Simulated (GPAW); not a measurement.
Consider LaVO3 (Pm-3m).

```cif
data_structure
_symmetry_space_group_name_H-M 'P 1'
_symmetry_Int_Tables_number 1
_cell_length_a 5.5296
_cell_length_b 5.5296
_cell_length_c 5.5296
_cell_angle_alpha 60.000
_cell_angle_beta 60.000
_cell_angle_gamma 60.000
_cell_volume 119.55
loop_
_atom_site_label
_atom_site_type_symbol
_atom_site_fract_x
_atom_site_fract_y
_atom_site_fract_z
_atom_site_occupancy
La1 La 0.00000 0.00000 0.00000 1
La2 La 0.50000 0.50000 0.50000 1
V3 V 0.25000 0.25000 0.25000 1
V4 V 0.75000 0.75000 0.75000 1
O5 O 0.00000 0.00000 0.50000 1
O6 O 0.50000 0.50000 0.00000 1
O7 O 0.00000 0.50000 0.00000 1
O8 O 0.50000 0.00000 0.50000 1
O9 O 0.50000 0.00000 0.00000 1
O10 O 0.00000 0.50000 0.50000 1
```

Absorber: atom 3, with 6 O at 1.96 Å (octahedral, site symmetry m-3m). Method: GPAW, LDA + U (V 4 eV), excited-electron core hole (neutral cell), 10-atom cell with 5.5 Å between holes, 7×7×7 k points, dipole transitions, Gaussian full width 0.9 eV up to 4 eV, rising linearly to 3.5 eV at 25 eV, without spin-orbit coupling.

Question: Predict the near-edge structure at the V L₃ edge.

Main maxima up to 30 eV above the zero (height): 2.9 eV (8.88) and 16.2 eV (0.47). At an L edge the dipole rule selects empty d (and weakly s) states on the absorber, and the strong line at the onset measures the empty part of its d band. 2p–3d multiplets, which reshape such L edges, aren't in a one-electron spectrum. The total-energy difference is 512.28 eV. One term is added: −2.57 eV, a third of the tabulated L₂–L₃ splitting, since the scalar-relativistic hole is their mean. The photon energy is then 509.72 eV. The tabulated edge of the element is 512.1 eV. The functional leaves an error of a few eV in such absolute values.

The V L₃ spectrum (energy from the lowest empty level; intensity scaled to a mean of 1 over the first 20 eV):

| E (eV) | intensity |
| --- | --- |
| -2.0 | 0.00 |
| -1.5 | 0.00 |
| -1.0 | 0.00 |
| -0.5 | 0.00 |
| 0.0 | 0.01 |
| 0.5 | 0.00 |
| 1.0 | 0.06 |
| 1.5 | 0.63 |
| 2.0 | 2.53 |
| 2.5 | 6.48 |
| 3.0 | 8.82 |
| 3.5 | 5.25 |
| 4.0 | 2.71 |
| 4.5 | 2.05 |
| 5.0 | 1.70 |
| 5.5 | 1.51 |
| 6.0 | 1.19 |
| 6.5 | 0.67 |
| 7.0 | 0.23 |
| 7.5 | 0.05 |
| 8.0 | 0.01 |
| 8.5 | 0.01 |
| 9.0 | 0.01 |
| 9.5 | 0.02 |
| 10.0 | 0.02 |
| 10.5 | 0.03 |
| 11.0 | 0.04 |
| 11.5 | 0.07 |
| 12.0 | 0.11 |
| 12.5 | 0.15 |
| 13.0 | 0.19 |
| 13.5 | 0.23 |
| 14.0 | 0.29 |
| 14.5 | 0.35 |
| 15.0 | 0.41 |
| 15.5 | 0.46 |
| 16.0 | 0.47 |
| 16.5 | 0.47 |
| 17.0 | 0.47 |
| 17.5 | 0.46 |
| 18.0 | 0.45 |
| 18.5 | 0.42 |
| 19.0 | 0.37 |
| 19.5 | 0.31 |
| 20.0 | 0.26 |
| 20.5 | 0.22 |
| 21.0 | 0.21 |
| 21.5 | 0.20 |
| 22.0 | 0.21 |
| 22.5 | 0.21 |
| 23.0 | 0.21 |
| 23.5 | 0.21 |
| 24.0 | 0.20 |
| 24.5 | 0.19 |
| 25.0 | 0.19 |
| 25.5 | 0.19 |
| 26.0 | 0.20 |
| 26.5 | 0.23 |
| 27.0 | 0.25 |
| 27.5 | 0.28 |
| 28.0 | 0.31 |
| 28.5 | 0.32 |
| 29.0 | 0.32 |
| 29.5 | 0.32 |
| 30.0 | 0.31 |
| 30.5 | 0.30 |
| 31.0 | 0.29 |
| 31.5 | 0.29 |
| 32.0 | 0.29 |

The hole lies in one spin channel, while the script sums the empty states of both and takes the lower zero; where the two channels are split, this blurs and shifts the curve. One-electron theory leaves out the 2p–3d multiplets that shape measured L edges of 3d elements, and the L₂ edge isn't added. The unit cell's mesh shows no gap over 0.35 eV. That is right for a metallic compound; for a small-gap or correlated insulator it would be the fault of the functional or of the assumed magnetic order, and the hole would be screened too well. The spins start antiferromagnetically in a simple order, which needn't be the measured one; gap and edge can depend on it. The holes are only 5.5 Å apart, so the shape is probably not converged with cell size; no larger cell was run here. The structure is a published determination, not relaxed.

What the underlying runs cost (GPAW, LDA+U, spin-polarised, LaVO3, 10 atoms, k-mesh 6×6×6, cutoff 500 eV), all on 4 MPI ranks of Arm Neoverse N1, shared host:

| run | spectrum's k-mesh | empty bands | core hole | wall time |
| --- | --- | --- | --- | --- |
| SCF | – | – | – | 7.9 min |
| core-level spectrum | 7×7×7 | 94 | XCH | 9.6 min |

[Banner, clock and machine lines of the logs are left out without a mark of their own.]

[Logs are printed without paths, hosts, clocks, repeated set-up lines and the standing remarks that a program may print on its own settings, such as how far it seeks lower states.]

[Hosts, paths, dates, database ids (printed as entryN), source tags and the programs' standing remarks are cut or masked in the printed files.]

[Lists of maxima count a maximum above −3 eV only where it reaches 4 % of the highest in the window and stands out from its surroundings by 2 % of it (1.5 % where it reaches 55 %); shoulders and weaker maxima are passed over, and of the rest the first, up to two pre-edge ones and the few strongest are named.]
